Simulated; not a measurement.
# Angle-resolved view of monolayer PrBrO, part 2 of 4

Wanted: the bands by layer, the work function or ionisation potential, and valence spectra of monolayer PrBrO. Spin–orbit coupling is left out of the bands unless a step names it.

DFT, LDA+U, plane-wave PAW, default files, scalar-relativistic (the session's first sound run).

So far, gap on the k-mesh (eV): step 2 (the crystal that the slab is cut from) 3.17.

In doubt: warnings of the run leave room for a lower electronic state (step 3), so energies may not be the lowest and differences between runs may mislead; a part-filled 4f shell, where there is one, can sit in one of many states, so energies may not be the lowest and differences between runs may mislead; derivatives with an open 4f shell can jump between states, which bears on forces and vibrations.

**3. Relaxing the atoms**

System of this step: PrBrO. The cell holds 6 atoms: 2 Br, 2 Pr and 2 O. Its edges and angles: a = 4.074 Å, b = 4.074 Å, c = 21.965 Å, α = 90.0°, β = 90.0°, γ = 120.0°. It derives from PrBrO. How the cell was made: sheets cut from a layered crystal; 1 sheet. Regions: L1, 1 atom (1 Br); L2, 1 atom (1 Pr); L3, 1 atom (1 O); in, 2 atoms (1 O and 1 Pr); rest, 1 atom (1 Br). Vacuum lies along c.

Levels and vacuum steps follow bond lengths, so the atoms are relaxed first. A dispersion term is on. Its parameters are those fitted for PBE, a rough choice beside LDA, which binds strongly by itself.

File input.yaml:

```yaml
crystal:
  lattice:
    - [4.073963942, 0.0, 0.0]
    - [-2.036981971, 3.528156268, 0.0]
    - [0.0, 0.0, 21.9646593625]
  atoms:
    - { symbol: Br, position: [0.0, 0.0, 0.658542394] }
    - { symbol: Pr, position: [0.666666667, 0.333333333, 0.568544999], spin: 2.0 }
    - { symbol: O, position: [0.333333333, 0.666666667, 0.540701218] }
    - { symbol: O, position: [0.666666667, 0.333333333, 0.459298782] }
    - { symbol: Pr, position: [0.333333333, 0.666666667, 0.431455001], spin: 2.0 }
    - { symbol: Br, position: [0.0, 0.0, 0.341457606] }
magnetization:
  spin_polarized: true
kpoints:
  mp_grid: { grid: [6, 6, 1] }
scf:
  occupations: { method: fermi_dirac, width: 0.02 }
  n_extra_bands: 8
hamiltonian:
  xc: lda
  pseudopotentials: { kind: paw }
  dispersion: d3bj
  hubbard: [{ species: Pr, l: f, u_eff: 6 }]
output:
  forces: true
  write_potential: true
  volumetric_format: []
relax:
  f_tol: 0.03
  max_steps: 45
```

The run is started by

```console
$ dft run input.yaml --threads 4 --pin off --max-ram 8192MiB --backend cpu --events-out ev --progress --plain --runs-dir out
```

Numbers of over 12 decimals in the logs are rounded to 6 here.

The program printed:

```text
Warning: the engine holds no damping parameters fitted to this dispersion correction and functional, so the run takes those fitted to pbe (hamiltonian.dispersion, under Limitations)
[...]
Crystal: 6 atoms, lattice volume = 315.711 Å³
Basis set: ecut = 420 eV, 6181 PW (Γ)
Bands: 34, of which v1, the nominal top of the filled ones, is band 26 counted from 1 (25 counted from 0)
Symmetry: 12 space group operations
[...]
k-points: 7 of 36
[...]
Starting moments: Σ|m| = 4 μB on 2 of 6 sites
[...]
SCF iter   1: F=—  HF=-20009.240428 eV  |F-HF|=—  |Δ(HF+E_count)|=         —  Δρ=6.05e-2 (↑4.35e-2 ↓6.05e-2)  dr2=2.17e1  dr2_m=4.55e0  M=3.929 μB ∫|m|=4.155 μB  β_m=1.00  ethr=3.10e-3  ⟨swp⟩=7.8  Hψ=2312  notcnv=0
[...]
SCF iter   6: F=—  HF=-20011.098660 eV  |F-HF|=—  |Δ(HF+E_count)|=   8.21e-1  Δρ=1.43e-3 (↑1.43e-3 ↓8.86e-4)  dr2=6.05e-3  dr2_m=1.09e-3  M=4.000 μB ∫|m|=4.195 μB  β_m=0.30  ethr=5.59e-5  ⟨swp⟩=3.5  Hψ=957  notcnv=0  defer=44
[...]
spin-set hold released at iteration 6 (site moments contracting): the magnetisation degrees of freedom join the quasi-Newton model from the next iteration; the mixer history was flushed
SCF iter   7: F=—  HF=-20011.508624 eV  |F-HF|=—  |Δ(HF+E_count)|=   4.10e-1  Δρ=1.19e-3 (↑1.19e-3 ↓7.14e-4)  dr2=2.78e-3  dr2_m=9.85e-4  M=4.000 μB ∫|m|=4.181 μB  β_m=0.65  ethr=1.16e-5  ⟨swp⟩=3.0  Hψ=988  notcnv=0  defer=44
[...]
SCF iter  47: F=-20012.443788 eV  HF=-20012.443788 eV  |F-HF|=8.89e-9  |Δ(HF+E_count)|=   1.81e-6  Δρ=7.79e-7 (↑7.79e-7 ↓6.06e-7)  dr2=3.36e-10  dr2_m=1.26e-9  M=4.000 μB ∫|m|=4.141 μB  ethr=1.56e-11  ⟨swp⟩=7.1  Hψ=3732  notcnv=0
SCF 1 converged in 47 iterations: F = -20012.443788 eV  dr2 = 3.36e-10
[...]
relax step   1: F+E_penalty+E_count = -20012.44378842 eV  Δ(F+E_penalty+E_count) = +0.000e0 eV  max|allowed force component| = 6.015e-1 eV/Å  Δτ_max = 0.0000 Å  (47 SCF iters, dr2 threshold 2.25e-5 eV, accepted)
[...]
Starting moments: Σ|m| = 4 μB on 2 of 6 sites; this step starts from the density that it was given
[...]
iter 1 solved again at ethr=3.22e-4 eV; its pass at ethr=3.10e-3 eV (dr2=1.67e-1 eV) is discarded
[...]
SCF iter   6: F=-20012.587610 eV  HF=-20012.587596 eV  |F-HF|=1.40e-5  |Δ(HF+E_count)|=   1.25e-5  Δρ=3.92e-5 (↑3.92e-5 ↓2.91e-5)  dr2=5.25e-6  dr2_m=1.65e-6  M=4.000 μB ∫|m|=4.136 μB  ethr=4.35e-8  ⟨swp⟩=12.7  Hψ=4903  notcnv=0
SCF 2 converged in 6 iterations: F = -20012.587610 eV  dr2 = 5.25e-6
relax step   2: F+E_penalty+E_count = -20012.58761023 eV  Δ(F+E_penalty+E_count) = -1.438e-1 eV  max|allowed force component| = 7.636e-1 eV/Å  Δτ_max = 0.1943 Å  (6 SCF iters, dr2 threshold 2.26e-5 eV, accepted)
SCF iter   1: F=—  HF=-20012.587475 eV  |F-HF|=—  |Δ(HF+E_count)|=         —  Δρ=6.93e-3 (↑6.93e-3 ↓6.58e-3)  dr2=1.86e-1  dr2_m=1.08e-1  M=4.000 μB ∫|m|=4.134 μB  β_m=0.30  ethr=7.85e-4  ⟨swp⟩=7.1  Hψ=1626  notcnv=0  defer=37
[...]
SCF iter   6: F=-20012.580201 eV  HF=-20012.580197 eV  |F-HF|=3.83e-6  |Δ(HF+E_count)|=   4.81e-6  Δρ=2.95e-5 (↑2.95e-5 ↓1.83e-5)  dr2=4.73e-6  dr2_m=8.02e-7  M=4.000 μB ∫|m|=4.130 μB  ethr=5.96e-8  ⟨swp⟩=12.2  Hψ=4810  notcnv=0
SCF 3 converged in 6 iterations: F = -20012.580201 eV  dr2 = 4.73e-6
relax step   3: F+E_penalty+E_count = -20012.58020093 eV  Δ(F+E_penalty+E_count) = +7.409e-3 eV  max|allowed force component| = 8.259e-1 eV/Å  Δτ_max = 0.0882 Å  (6 SCF iters, dr2 threshold 3.64e-5 eV, rejected (line search))
[... from here on, the SCF cycles and remarks between the steps are left out ...]
relax step   4: F+E_penalty+E_count = -20012.63210907 eV  Δ(F+E_penalty+E_count) = -4.450e-2 eV  max|allowed force component| = 1.001e-1 eV/Å  Δτ_max = 0.0336 Å  (12 SCF iters, accepted)
relax step   5: F+E_penalty+E_count = -20012.63304050 eV  Δ(F+E_penalty+E_count) = -9.314e-4 eV  max|allowed force component| = 3.367e-2 eV/Å  Δτ_max = 0.0068 Å  (8 SCF iters, accepted)
relax step   6: F+E_penalty+E_count = -20012.63321215 eV  Δ(F+E_penalty+E_count) = -1.717e-4 eV  max|allowed force component| = 1.616e-3 eV/Å  Δτ_max = 0.0034 Å  (8 SCF iters, accepted)
relax step   7: F+E_penalty+E_count = -20012.84324678 eV  Δ(F+E_penalty+E_count) = -2.100e-1 eV  max|allowed force component| = 1.003e-1 eV/Å  Δτ_max = 0.0000 Å  (3 SCF iters, accepted)
relax step   8: F+E_penalty+E_count = -20012.83802974 eV  Δ(F+E_penalty+E_count) = +5.217e-3 eV  max|allowed force component| = 3.033e-1 eV/Å  Δτ_max = 0.0216 Å  (42 SCF iters, rejected (line search))
relax step   9: F+E_penalty+E_count = -20012.84417840 eV  Δ(F+E_penalty+E_count) = -9.316e-4 eV  max|allowed force component| = 1.029e-2 eV/Å  Δτ_max = 0.0082 Å  (8 SCF iters, accepted)
relax step  10: F+E_penalty+E_count = -20012.84419767 eV  Δ(F+E_penalty+E_count) = -1.927e-5 eV  max|allowed force component| = 7.009e-3 eV/Å  Δτ_max = 0.0013 Å  (4 SCF iters, accepted)
SCF iter   1: F=—  HF=-20012.844212 eV  |F-HF|=—  |Δ(HF+E_count)|=         —  Δρ=5.23e-5 (↑5.23e-5 ↓5.23e-5)  dr2=8.75e-6  dr2_m=6.04e-6  M=0.000 μB ∫|m|=4.117 μB  β_m=0.30  ethr=9.08e-8  ⟨swp⟩=2.8  Hψ=3423  notcnv=0  defer=66
[...]
SCF iter   4: F=-20012.844210 eV  HF=-20012.844210 eV  |F-HF|=4.22e-8  |Δ(HF+E_count)|=   2.06e-8  Δρ=3.18e-6 (↑3.17e-6 ↓3.18e-6)  dr2=8.87e-8  dr2_m=5.61e-9  M=0.000 μB ∫|m|=4.117 μB  ethr=1.92e-10  ⟨swp⟩=10.6  Hψ=10273  notcnv=0
SCF 12 converged in 4 iterations: F = -20012.844210 eV  dr2 = 8.87e-8
relax step  11: F+E_penalty+E_count = -20012.84421022 eV  Δ(F+E_penalty+E_count) = -1.255e-5 eV  max|allowed force component| = 4.145e-3 eV/Å  Δτ_max = 0.0008 Å  (4 SCF iters, accepted)
[...]
SCF converged after 4 iterations
Magnetization: 0.0000 μB (26.0000 up, 26.0000 down)
Absolute magnetization: 4.1070 μB (∫|ρ↑−ρ↓|, with the PAW one-centre terms)
[...]
Per-site moments (μB) at R_I (Å): [(-0.00884104, 1.234268), (1.861497, 0.939319), (-0.00999543, 0.939314), (0.00999577, 0.939319), (-1.861492, 0.939314), (0.00884066, 1.234266)]
Free energy (F): -20012.844210 eV
[...]
Internal energy: -20012.844210 eV  (E = F + TS)
E sigma→0 (E₀):  -20012.844210 eV
Fermi energy:    0.162862 eV
[...]
--- Forces (eV/Å), atoms counted from 1 ---
  atom   1  Br    -0.00132707     0.00079943    -0.00001082
  atom   2  Pr     0.00278551    -0.00349615    -0.00047552
  atom   3  O     -0.00161856     0.00256742     0.00076916
  atom   4  O     -0.00141151     0.00268039    -0.00048932
  atom   5  Pr     0.00163526    -0.00415414     0.00039384
  atom   6  Br    -0.00002762     0.00154992    -0.00011109
  max |Σ_I F_I| component: 7.63e-5 eV/Å
--- Band table (eV; the first three rows and the last of 40) ---
  k-point 0 ↑: bands = [... 22 lower, -1.7999, -1.7741, -1.6665, -1.5062, 2.5791, 2.7238, 2.9312, 2.9557, ... 4 higher]
  k-point 1 ↑: bands = [... 22 lower, -2.1095, -1.9791, -1.7937, -1.5904, 2.5425, 2.7829, 2.8978, 3.0047, ... 4 higher]
  k-point 2 ↑: bands = [... 22 lower, -2.3066, -2.1349, -2.0653, -1.8147, 2.4299, 2.7943, 2.8791, 2.9600, ... 4 higher]
  k-point 19 ↓: bands = [... 22 lower, -2.4040, -2.2697, -2.2477, -2.0227, 2.2797, 2.7701, 2.8710, 2.9169, ... 4 higher]
Occupation matrices written to <dir>
[...]
--- Relaxed structure (11 steps of the walk, 9 accepted, 0 SCFs on fresh bases) ---
  F+E_penalty+E_count = -20012.84421022 eV   max|allowed force component| = 4.145e-3 eV/Å
  atoms:
    - { symbol: Br, position: [0.00163119, -0.000355925, 0.649336] }
    - { symbol: Pr, position: [0.667133, 0.333752, 0.564896] }
    - { symbol: O, position: [0.333649, 0.667811, 0.538776] }
    - { symbol: O, position: [0.666350, 0.334161, 0.461223] }
    - { symbol: Pr, position: [0.332867, 0.666619, 0.435104] }
    - { symbol: Br, position: [-0.00163013, -0.00198681, 0.350664] }
[...]
SCF iter   3: F=-20012.844210 eV  HF=-20012.844210 eV  |F-HF|=3.23e-8  |Δ(HF+E_count)|=   2.01e-8  Δρ=1.16e-6 (↑1.16e-6 ↓1.16e-6)  dr2=2.41e-9  dr2_m=2.31e-9  M=0.000 μB ∫|m|=4.117 μB  ethr=3.98e-11  ⟨swp⟩=1.1  Hψ=3701  notcnv=0
SCF 1 converged in 3 iterations: F = -20012.844210 eV  dr2 = 2.41e-9
SCF iter   1: F=—  HF=-20009.848114 eV  |F-HF|=—  |Δ(HF+E_count)|=         —  Δρ=6.14e-2 (↑4.07e-2 ↓6.14e-2)  dr2=2.42e1  dr2_m=3.96e0  M=3.653 μB ∫|m|=3.867 μB  β_m=1.00  ethr=3.10e-3  ⟨swp⟩=7.3  Hψ=4078  notcnv=0
[...]
SCF iter  36: F=—  HF=-20012.635833 eV  |F-HF|=—  |Δ(HF+E_count)|=   4.21e-4  Δρ=9.56e-5 (↑9.56e-5 ↓1.10e-5
```

Elapsed: 16 min, on 4 threads of Arm Neoverse V2, shared host; peak memory 1.3 GiB; 63 min of CPU time.

Step by step:

```csv
step,energy less that of the first step (eV),largest force component (eV/Å)
1,0.0000,0.6015
2,-0.1438,0.7636
3,-0.1364,0.8259
4,-0.1883,0.1001
5,-0.1893,0.0337
6,-0.1894,0.0016
7,-0.3995,0.1003
8,-0.3942,0.3033
9,-0.4004,0.0103
10,-0.4004,0.0070
11,-0.4004,0.0041
11,-0.4004,0.0041
```

Relaxation steps 3, 8 were tried and not accepted.

The atoms that moved most (Å):

```csv
atom,dx,dy,dz,length
Br6,-0.003,-0.007,0.202,0.202
Br1,0.007,-0.001,-0.202,0.202
Pr2,0.001,0.001,-0.080,0.080
Pr5,-0.002,0.000,0.080,0.080
O3,-0.001,0.004,-0.042,0.042
O4,-0.003,0.003,0.042,0.042
```

The relaxed structure:

```xyz
6
Lattice="4.0740 0.0000 0.0000 -2.0370 3.5282 0.0000 0.0000 0.0000 21.9647" Properties=species:S:1:pos:R:3
Br    0.0074   -0.0013   14.2625
Pr    2.0380    1.1775   12.4077
O    -0.0010    2.3561   11.8340
O     2.0340    1.1790   10.1306
Pr   -0.0018    2.3519    9.5569
Br   -0.0026   -0.0070    7.7022
```

Numbers from this step:

| Item | Value |
| --- | --- |
| free energy | -20012.8442 eV |
| Fermi energy | 0.1629 eV |
| absolute magnetization | 4.107 μB |
| site moments | -0.008841, 1.861, -0.009995, 0.009996, -1.861, 0.008841 μB |
| symmetry operations | 1 |
| gap on the k-mesh | 3.350 eV |
| ionisation potential, upper face | 7.493 eV |
| upper vacuum level less the lowest empty level (Kohn–Sham affinity) | 4.143 eV |
| ionisation potential, lower face | 7.493 eV |

The relaxation ends 67 meV an atom lower, with a largest force component of 0.0041 eV/Å.

**4. Layer-resolved bands, DOS and potential**

The main run: bands along the zone's path, the projected DOS and the planar potential.

File input.yaml:

```yaml
crystal:
  lattice:
    - [4.0739639421, 0.0, 0.0]
    - [-2.036981971, 3.5281562679, 0.0]
    - [0.0, 0.0, 21.9646593625]
  atoms:
    - { symbol: Br, position: [0.0016311939, -0.0003559245, 0.6493363366] }
    - { symbol: Pr, position: [0.6671329817, 0.3337519881, 0.5648957293], spin: 2.0 }
    - { symbol: O, position: [0.3336491411, 0.6678107918, 0.5387762493] }
    - { symbol: O, position: [0.6663501867, 0.3341609821, 0.4612231972] }
    - { symbol: Pr, position: [0.3328666281, 0.666618971, 0.4351041686], spin: 2.0 }
    - { symbol: Br, position: [-0.0016301316, -0.0019868084, 0.3506643189] }
magnetization:
  spin_polarized: true
kpoints:
  mp_grid: { grid: [6, 6, 1] }
scf:
  occupations: { method: fermi_dirac, width: 0.02 }
  n_extra_bands: 9
hamiltonian:
  xc: lda
  pseudopotentials: { kind: paw }
  hubbard: [{ species: Pr, l: f, u_eff: 6 }]
output:
  forces: true
  write_potential: true
  volumetric_format: []
  efg: { contact_densities: true }
  dos:
    projected: true
    de: 0.05
    e_range: [-30, 12]
    method: { smearing: { sigma: 0.12, scheme: gaussian } }
  eigenstates:
    kpoints:
      - [0.33333333, 0.33333333, 0.0]
      - [0.31666667, 0.31666667, 0.0]
      - [0.3, 0.3, 0.0]
      - [0.28333333, 0.28333333, 0.0]
      - [0.26666667, 0.26666667, 0.0]
      - [0.25, 0.25, 0.0]
      # [... 40 more points ...]
      - [0.36666667, 0.26666667, 0.0]
      - [0.35, 0.3, 0.0]
    e_range: [-8.0, 6.0]
    unfold:
      supercell_matrix: [[1, 0, 0], [0, 1, 0], [0, 0, 1]]
      layers: { axis: 3, edges: [0.168554, 0.42605, 0.573951, 0.575386, 0.831447] }
```

The program printed:

```text
Warning: the atoms were moved onto the symmetric positions of the space group found under crystal.symmetry.tolerance 1.0e-5 (fractional; no operation is sought that the atoms, as they stand in a round, miss by more than twice it, and no atom is moved by as much as it), and the run uses the moved positions. Before a round's move an operation carried an atom to 1.49e-5 Å from where it should land, the largest such dist [...]
[...]
Crystal: 6 atoms, lattice volume = 315.711 Å³
Basis set: ecut = 420 eV, 6181 PW (Γ)
Bands: 48, of which v1, the nominal top of the filled ones, is band 26 counted from 1 (25 counted from 0)
Symmetry: 2 space group operations
[...]
k-points: 13 of 36 (time reversal used)
[...]
SCF iter   1: F=—  HF=-20016.298203 eV  |F-HF|=—  |Δ(HF+E_count)|=         —  Δρ=3.80e-2 (↑3.60e-2 ↓3.80e-2)  dr2=1.94e1  dr2_m=7.42e-1  M=4.000 μB ∫|m|=4.051 μB  β_m=0.30  ethr=3.10e-3  ⟨swp⟩=7.8  Hψ=5761  notcnv=0  defer=44
[...]
SCF iter   8: F=—  HF=-20011.525155 eV  |F-HF|=—  |Δ(HF+E_count)|=   2.92e-5  Δρ=4.01e-5 (↑4.01e-5 ↓1.53e-5)  dr2=6.90e-6  dr2_m=1.42e-6  M=4.000 μB ∫|m|=4.163 μB  β_m=0.80  ethr=2.24e-7  ⟨swp⟩=2.6  Hψ=2541  notcnv=0
Bands: 35, of which v1, the nominal top of the filled ones, is band 26 counted from 1 (25 counted from 0)
[...]
SCF iter   1: F=—  HF=-19999.983243 eV  |F-HF|=—  |Δ(HF+E_count)|=         —  Δρ=4.20e-2 (↑4.20e-2 ↓9.45e-3)  dr2=7.99e0  dr2_m=1.43e0  M=1.563 μB ∫|m|=7.107 μB  β_m=0.30  ethr=1.92e-6  ⟨swp⟩=13.8  Hψ=7512  notcnv=0
[...]
SCF iter  24: F=-20011.606539 eV  HF=-20011.606539 eV  |F-HF|=2.02e-9  |Δ(HF+E_count)|=   3.54e-8  Δρ=3.64e-7 (↑3.64e-7 ↓1.63e-7)  dr2=9.27e-10  dr2_m=7.92e-11  M=4.000 μB ∫|m|=4.157 μB  ethr=3.17e-12  ⟨swp⟩=7.1  Hψ=6107  notcnv=0
SCF 1 converged in 24 iterations: F = -20011.606539 eV  dr2 = 9.27e-10
[...]
SCF converged after 32 iterations (8 of them in the search for the orbital order of the open f shells)
an eigenvalue changed by more than its tolerance at an iteration that met the thresholds in force, so the SCF went on 5 times, its first undamped step at iteration 20 of the SCF that gives the result: the last check found none over its tolerance
Magnetization: 4.0000 μB (28.0000 up, 24.0000 down)
Absolute magnetization: 4.1473 μB (∫|ρ↑−ρ↓|, with the PAW one-centre terms)
[...]
Per-site moments (μB) at R_I (Å): [(-0.00926606, 1.234267), (1.862048, 0.939316), (-0.023399, 0.939316), (-0.023399, 0.939316), (1.862048, 0.939316), (-0.00926606, 1.234267)]
Free energy (F): -20011.606539 eV
[...]
Internal energy: -20011.606539 eV  (E = F + TS)
E sigma→0 (E₀):  -20011.606539 eV
Fermi energy:    0.149350 eV
[...]
--- Forces (eV/Å), atoms counted from 1 ---
  atom   1  Br    -0.00147406     0.00104489     0.08916103
  atom   2  Pr     0.00215241    -0.00586136     0.05750582
  atom   3  O     -0.00198533     0.00404866     0.01102201
  atom   4  O     -0.00251358     0.00374368    -0.01102201
  atom   5  Pr     0.00399988    -0.00479472    -0.05750582
  atom   6  Br    -0.00016787     0.00179902    -0.08916103
  max |Σ_I F_I| component: 1.98e-5 eV/Å
[...]
atom   1  Br V_zz =    +2.800912   η = 0.1671   by run symmetry: allowed
[...]
atom   2  Pr V_zz =    -2.979168   η = 0.3313   by run symmetry: allowed
[...]
atom   3  O  V_zz =    -1.943101   η = 0.0822   by run symmetry: allowed
[...]
atom   4  O  V_zz =    -1.943101   η = 0.0822   by run symmetry: allowed
[...]
atom   5  Pr V_zz =    -2.979168   η = 0.3313   by run symmetry: allowed
[...]
atom   6  Br V_zz =    +2.800912   η = 0.1671   by run symmetry: allowed
[...]
--- Band table (eV; the first three rows and the last of 26) ---
  k-point 0 ↑: bands = [... 22 lower, -2.6178, -1.8320, -1.7424, -1.5852, -1.5032, -1.4812, 2.5356, 2.6534, ... 5 higher]
  k-point 1 ↑: bands = [... 22 lower, -2.4536, -2.3243, -2.0184, -1.8622, -1.6403, -1.5070, 2.4814, 2.6379, ... 5 higher]
  k-point 2 ↑: bands = [... 22 lower, -2.6707, -2.4127, -2.2356, -2.0870, -1.9025, -1.7607, 2.3276, 2.6205, ... 5 higher]
  k-point 12 ↓: bands = [... 22 lower, -2.2593, -2.1971, 2.4681, 3.4560, 3.7838, 3.8032, 3.9244, 3.9582, ... 5 higher]
Occupation matrices written to <dir>
```

It took 81 s on 4 threads; peak memory 1.3 GiB; 5.1 min of CPU time.

Numbers from this step:

```yaml
free_energy: -20011.6065 eV
fermi_energy: 0.1494 eV
magnetization: 4.000 μB
absolute_magnetization: 4.147 μB
site_moments: -0.009266, 1.862, -0.02340, -0.02340, 1.862, -0.009266 μB
symmetry_operations: 2
gap_on_the_k_mesh: 3.249 eV
share_of_occupied_states_in_no_projected_shell: 0.0028 of the occupied states in the window
ionisation_potential_upper_face: 7.435 eV
upper_vacuum_level_less_the_lowest_empty_level_kohn_sham_affinity: 4.219 eV
ionisation_potential_lower_face: 7.435 eV
gap_on_the_path: 3.216 eV
```

A(k,E), total, spin up over k along the path and E. Zero: valence-band maximum.

Ten even steps from '_' (0.0 eV⁻¹) to '@' (7.8 eV⁻¹), each cell a mean:
```
**********######%%%%%%%%%%%%%%%%%%%%######************##****
......::::::......______________........::::::::::::::......
::....________________________________________________....::
____________________________________________________________
____________________________________________________________
____________________________________________________________
____________________________________________________________
____________________________________________________________
________________......::::::......__________________________
......::::--====++**##%%%%%%##**++====--::::................
++****************++--::..::--++**########%%%%%%%%%%##****++
%%%%%%####****++==----------------==++++++++******####%%%%%%
@@@@@@%%##********####%%%%%%####****++**####%%@@@@@@@@@@@@@@
##############**++====------==++++**##%%%%%%%%%%%%%%%%%%####
++++++++****************##**************++==============++++
..::::::::::----==++++++++++++++==----::::..........::::::..
__________________________________________..........________
____________________________________________________________
____________________________________________________________
____________________________________________________________
____________________________________________________________
____________________________________________________________
```
Columns: k along the path (Å⁻¹) from 0 to 2.43; rows upwards: E (eV) from -6.07 to 4.26.

[end of part 2 of 4]

[Logs are printed without paths, hosts, clocks, repeated set-up lines and the standing remarks that a program may print on its own settings, such as how far it seeks lower states.]

[Hosts, paths, dates, database ids (printed as entryN), source tags and the programs' standing remarks are cut or masked in the printed files.]

[Maps of the electrostatic potential energy from the program leave out the sawtooth potential of an applied field or a dipole correction, so their vacuum need not be flat; work functions include it.]
